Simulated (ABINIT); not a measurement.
## One-shot and iterated GW across 6 crystals

Aim: the change of gap from eigenvalue and quasiparticle self-consistency over a set of crystals.

Gaps and energies not marked as measured are computed: ABINIT 10.8.3, plane waves, norm-conserving files.

In doubt: a PseudoDojo file used here is known to give poor structures and forces (in some of the runs), which bears on pressures, cells, forces and phonons.

### Step 1. Method

Loops that did not settle are left out of this table. Each loop was run until the gap settled to 0.01 to 0.02 eV. evGW0 updates the levels in G alone, evGW those in G and W, QSGW levels and orbitals. Where a scheme ran at other bands or cutoff, its change from its own G0W0 step is added to the G0W0 column.

One of the inputs, for KI (Cmcm):

```
acell 3*1.0 Angstrom
rprim 
  2.512660000000 -4.255227000000 0.000000000000
  2.512660000000 4.255227000000 0.000000000000
  0.000000000000 0.000000000000 8.676589000000
ntypat 2
znucl 19 53
natom 4
typat 1 1 2 2
xred 
  0.500000000000 0.500000000000 0.500000000000
  0.500000000000 0.500000000000 0.000000000000
  0.840230000000 0.159770000000 0.250000000000
  0.159770000000 0.840230000000 0.750000000000
pp_dirpath "pseudos"
pseudos "K.upf, I.upf"
ecut 32
ngkpt 3 3 1
nshiftk 1
shiftk 0 0 0
kptopt 1
chksymbreak 0
istwfk *1
occopt 1
irdwfk 1
optdriver 4
nband 138
gwcalctyp 0
ecutsigx 32
symsigma 1
nkptgw 1
kptgw 
  0.0000000000 0.0000000000 0.0000000000
bdgw 
  15 18
ecuteps 3.9
irdscr 1
ppmodel 1
indata_prefix "in"
outdata_prefix "out"
tmpdata_prefix "tmp"
```

### Step 2. The crystals

| crystal | space group | atoms | Å³/atom | start | mesh | bands | screening cutoff (eV) |
| --- | --- | --- | --- | --- | --- | --- | --- |
| KI (Cmcm) | Cmcm | 4 | 46.4 | LDA | 3×3×1 | 138 | 106.1 |
| TaAlO4 (Cmmm) | Cmmm | 6 | 10.6 | LDA | 2×2×4 | 62 | 106.1 |
| SrGaSiH (P3m1) | P3m1 | 4 | 19.0 | LDA | 3×3×2 | 68 | 106.1 |
| VCu3S4 (Sulvanite) | P-43m | 8 | 19.6 | LDA | 2×2×2 | 192 | 130.6 |
| MgO (P6_3mc) | P6_3mc | 4 | 11.8 | PBEsol | 3×3×2 | 73 | 130.6 |
| NaH (Fm-3m) | Fm-3m | 2 | 13.6 | PBE | 4×4×4 | 38 | 130.6 |

### Step 3. Gaps on the mesh

In eV.

| crystal | start | G0W0 | evGW0 | evGW |
| --- | --- | --- | --- | --- |
| KI (Cmcm) | 3.39 | 5.56 | 5.86 | 6.33 |
| TaAlO4 (Cmmm) | 1.72 | 3.64 | 3.92 | 4.46 |
| SrGaSiH (P3m1) | 0.67 | 1.29 | 1.37 | 1.43 |
| VCu3S4 (Sulvanite) | 0.98 | 2.23 | 2.46 | 2.80 |
| MgO (P6_3mc) | 3.36 | 5.31 | 5.65 | 6.41 |
| NaH (Fm-3m) | 3.83 | 5.98 | 6.39 | 7.22 |

### Step 4. Differences

| treatment | crystals | mean change from G0W0 (eV) | least | most | mean change (% of the gap) |
| --- | --- | --- | --- | --- | --- |
| evGW0 | 6 | +0.27 | +0.07 | +0.41 | +7 |
| evGW | 6 | +0.77 | +0.13 | +1.24 | +19 |

### Step 5. Outcome

```json
{"crystals": "6", "nearest to G0W0": "evGW0, +0.27 eV on average", "farthest from G0W0": "evGW, +0.77 eV on average"}
```

**Reading.** Against G0W0 the mean changes are +0.27 eV (evGW0) and +0.77 eV (evGW). Updating W usually weakens the screening, since the gap it sees is wider. Relative to its gap, VCu3S4 (Sulvanite) responds most to evGW: +0.57 eV on 2.23 eV. For evGW0 the change grows with the gap (correlation 0.91). For evGW the change grows with the gap (correlation 0.90). Vertex terms are left out. For KI, SrGaSiH and TaAlO4: the many-body steps are scalar-relativistic: spin-orbit coupling is not in them. In the updated screening the q = 0 part is built from Kohn-Sham bands under a rigid shift, the other q from the quasiparticle levels. For VCu3S4: with d states at the gap, one-shot GW leans hard on its start. For VCu3S4: a d shell, filled or nearly so, lies near the gap. One-shot GW converges very slowly in bands there, not always from below, and on a semilocal start the gap tends to come out low; starts rich in exact exchange can overshoot instead.

Measured cost of this study's runs, whether or not they are used above (ABINIT), on shared hosts:

| run | level | formula | atoms | k-mesh | cutoff | bands | screening cutoff | frequencies | hardware | runs | wall time |
| --- | --- | --- | --- | --- | --- | --- | --- | --- | --- | --- | --- |
| SCF | PBE | NaH | 2 | 8×8×8 | 38 Ha | – | – | – | 4 MPI ranks of Arm Neoverse V1 | 1 | 5.8 s |
| bands | PBE | NaH | 2 | – | 38 Ha | – | – | – | 4 MPI ranks of Arm Neoverse V1 | 1 | 4.8 s |
| states at fixed density | PBE | NaH | 2 | 4×4×4 | 38 Ha | 42 | – | – | 4 MPI ranks of Arm Neoverse V1 | 1 | 4.4 s |
| screening | PBE | NaH | 2 | 4×4×4 | 38 Ha | 38 | 4.8 Ha | plasmon pole | 4 MPI ranks of Arm Neoverse V1 | 1 | 3.9 s |
| G0W0 self-energy | PBE | NaH | 2 | 4×4×4 | 38 Ha | 38 | 4.8 Ha | plasmon pole | 4 MPI ranks of Arm Neoverse V1 | 1 | 3.2 s |
| evGW0 self-energy, one cycle | PBE | NaH | 2 | 4×4×4 | 38 Ha | 38 | 4.8 Ha | plasmon pole | 4 MPI ranks of Arm Neoverse V1 | 3 | 11 s each |
| screening, one cycle | PBE | NaH | 2 | 4×4×4 | 38 Ha | 38 | 4.8 Ha | plasmon pole | 4 MPI ranks of Arm Neoverse V1 | 8 | 2 to 4 s each |
| evGW self-energy, one cycle | PBE | NaH | 2 | 4×4×4 | 38 Ha | 38 | 4.8 Ha | plasmon pole | 4 MPI ranks of Arm Neoverse V1 | 3 | 11 to 12 s each |
| SCF | PBEsol | MgO | 4 | 6×6×4 | 38 Ha | – | – | – | 4 MPI ranks of Arm Neoverse V1 | 1 | 17 s |
| bands | PBEsol | MgO | 4 | – | 38 Ha | – | – | – | 4 MPI ranks of Arm Neoverse V1 | 1 | 20 s |
| states at fixed density | PBEsol | MgO | 4 | 3×3×2 | 38 Ha | 79 | – | – | 4 MPI ranks of Arm Neoverse V1 | 1 | 13 s |
| screening | PBEsol | MgO | 4 | 3×3×2 | 38 Ha | 73 | 4.8 Ha | plasmon pole | 4 MPI ranks of Arm Neoverse V1 | 1 | 8.7 s |
| G0W0 self-energy | PBEsol | MgO | 4 | 3×3×2 | 38 Ha | 73 | 4.8 Ha | plasmon pole | 4 MPI ranks of Arm Neoverse V1 | 1 | 3.1 s |
| evGW0 self-energy, one cycle | PBEsol | MgO | 4 | 3×3×2 | 38 Ha | 73 | 4.8 Ha | plasmon pole | 4 MPI ranks of Arm Neoverse V1 | 3 | 34 s each |
| screening, one cycle | PBEsol | MgO | 4 | 3×3×2 | 38 Ha | 73 | 4.8 Ha | plasmon pole | 4 MPI ranks of Arm Neoverse V1 | 8 | 4.4 to 6.6 s each |
| evGW self-energy, one cycle | PBEsol | MgO | 4 | 3×3×2 | 38 Ha | 73 | 4.8 Ha | plasmon pole | 4 MPI ranks of Arm Neoverse V1 | 4 | 34 s each |
| SCF | LDA | VCu3S4; TaAlO4 | 6 to 8 | 4×4×4 to 4×4×6 | 36 Ha to 38 Ha | – | – | – | 8 MPI ranks of Arm Neoverse V1 | 2 | 26 s to 2.6 min each |
| bands | LDA | VCu3S4; TaAlO4 | 6 to 8 | – | 36 Ha to 38 Ha | – | – | – | 8 MPI ranks of Arm Neoverse V1 | 2 | 40 s to 1.7 min each |
| states at fixed density | LDA | VCu3S4; TaAlO4 | 6 to 8 | 2×2×2 to 2×2×4 | 36 Ha to 38 Ha | 68 to 210 | – | – | 8 MPI ranks of Arm Neoverse V1 | 2 | 19 s to 2.2 min each |
| screening | LDA | VCu3S4; TaAlO4 | 6 to 8 | 2×2×2 to 2×2×4 | 36 Ha to 38 Ha | 62 to 192 | 3.9 Ha to 4.8 Ha | plasmon pole | 8 MPI ranks of Arm Neoverse V1 | 2 | 14 to 78 s each |
| G0W0 self-energy | LDA | VCu3S4; TaAlO4 | 6 to 8 | 2×2×2 to 2×2×4 | 36 Ha to 38 Ha | 62 to 192 | 3.9 Ha to 4.8 Ha | plasmon pole | 8 MPI ranks of Arm Neoverse V1 | 2 | 3.8 to 35 s each |
| evGW0 self-energy, one cycle | LDA | VCu3S4; TaAlO4 | 6 to 8 | 2×2×2 to 2×2×4 | 36 Ha to 38 Ha | 62 to 192 | 3.9 Ha to 4.8 Ha | plasmon pole | 8 MPI ranks of Arm Neoverse V1 | 7 | 29 s to 4.7 min each |
| screening, one cycle | LDA | VCu3S4; TaAlO4 | 6 to 8 | 2×2×2 to 2×2×4 | 36 Ha to 38 Ha | 62 to 192 | 3.9 Ha to 4.8 Ha | plasmon pole | 8 MPI ranks of Arm Neoverse V1 | 12 | 8.3 to 58 s each |
| evGW self-energy, one cycle | LDA | VCu3S4; TaAlO4 | 6 to 8 | 2×2×2 to 2×2×4 | 36 Ha to 38 Ha | 62 to 192 | 3.9 Ha to 4.8 Ha | plasmon pole | 8 MPI ranks of Arm Neoverse V1 | 6 | 29 s to 4.7 min each |
| SCF | LDA | SrGaSiH | 4 | 6×6×4 | 45 Ha | – | – | – | 8 MPI ranks of Arm Neoverse V2 | 1 | 24 s |
| bands | LDA | SrGaSiH | 4 | – | 45 Ha | – | – | – | 8 MPI ranks of Arm Neoverse V2 | 1 | 40 s |
| states at fixed density | LDA | SrGaSiH | 4 | 3×3×2 | 45 Ha | 74 | – | – | 8 MPI ranks of Arm Neoverse V2 | 1 | 16 s |
| screening | LDA | SrGaSiH | 4 | 3×3×2 | 45 Ha | 68 | 3.9 Ha | plasmon pole | 8 MPI ranks of Arm Neoverse V2 | 1 | 8.9 s |
| G0W0 self-energy | LDA | SrGaSiH | 4 | 3×3×2 | 45 Ha | 68 | 3.9 Ha | plasmon pole | 8 MPI ranks of Arm Neoverse V2 | 1 | 5.4 s |
| evGW0 self-energy, one cycle | LDA | SrGaSiH | 4 | 3×3×2 | 45 Ha | 68 | 3.9 Ha | plasmon pole | 8 MPI ranks of Arm Neoverse V2 | 4 | 15 s each |
| screening, one cycle | LDA | SrGaSiH | 4 | 3×3×2 | 45 Ha | 68 | 3.9 Ha | plasmon pole | 8 MPI ranks of Arm Neoverse V2 | 4 | 6.1 to 6.2 s each |
| evGW self-energy, one cycle | LDA | SrGaSiH | 4 | 3×3×2 | 45 Ha | 68 | 3.9 Ha | plasmon pole | 8 MPI ranks of Arm Neoverse V2 | 2 | 15 s each |
| SCF | LDA | KI | 4 | 6×6×4 | 32 Ha | – | – | – | 8 MPI ranks of Arm Neoverse N1 | 1 | 78 s |
| states at fixed density | LDA | KI | 4 | 3×3×1 | 32 Ha | 150 | – | – | 8 MPI ranks of Arm Neoverse N1 | 1 | 1.7 min |
| screening | LDA | KI | 4 | 3×3×1 | 32 Ha | 138 | 3.9 Ha | plasmon pole | 8 MPI ranks of Arm Neoverse N1 | 1 | 30 s |
| G0W0 self-energy | LDA | KI | 4 | 3×3×1 | 32 Ha | 138 | 3.9 Ha | plasmon pole | 8 MPI ranks of Arm Neoverse N1 | 1 | 10 s |
| evGW0 self-energy, one cycle | LDA | KI | 4 | 3×3×1 | 32 Ha | 138 | 3.9 Ha | plasmon pole | 8 MPI ranks of Arm Neoverse N1 | 3 | 91 s each |
| screening, one cycle | LDA | KI | 4 | 3×3×1 | 32 Ha | 138 | 3.9 Ha | plasmon pole | 8 MPI ranks of Arm Neoverse N1 | 6 | 16 to 18 s each |
| evGW self-energy, one cycle | LDA | KI | 4 | 3×3×1 | 32 Ha | 138 | 3.9 Ha | plasmon pole | 8 MPI ranks of Arm Neoverse N1 | 3 | 91 to 93 s each |

Each time is that of one step. Some steps read the files of earlier runs, which need not all be listed here.

[Logs are printed without paths, hosts, clocks, repeated set-up lines and the standing remarks that a program may print on its own settings, such as how far it seeks lower states.]

[Left out beforehand: crystals with runaway screening, known faults of the files or negative or very small gaps, and measured values struck by readers.]

[Hosts, paths, dates, database ids (printed as entryN), source tags and the programs' standing remarks are cut or masked in the printed files.]
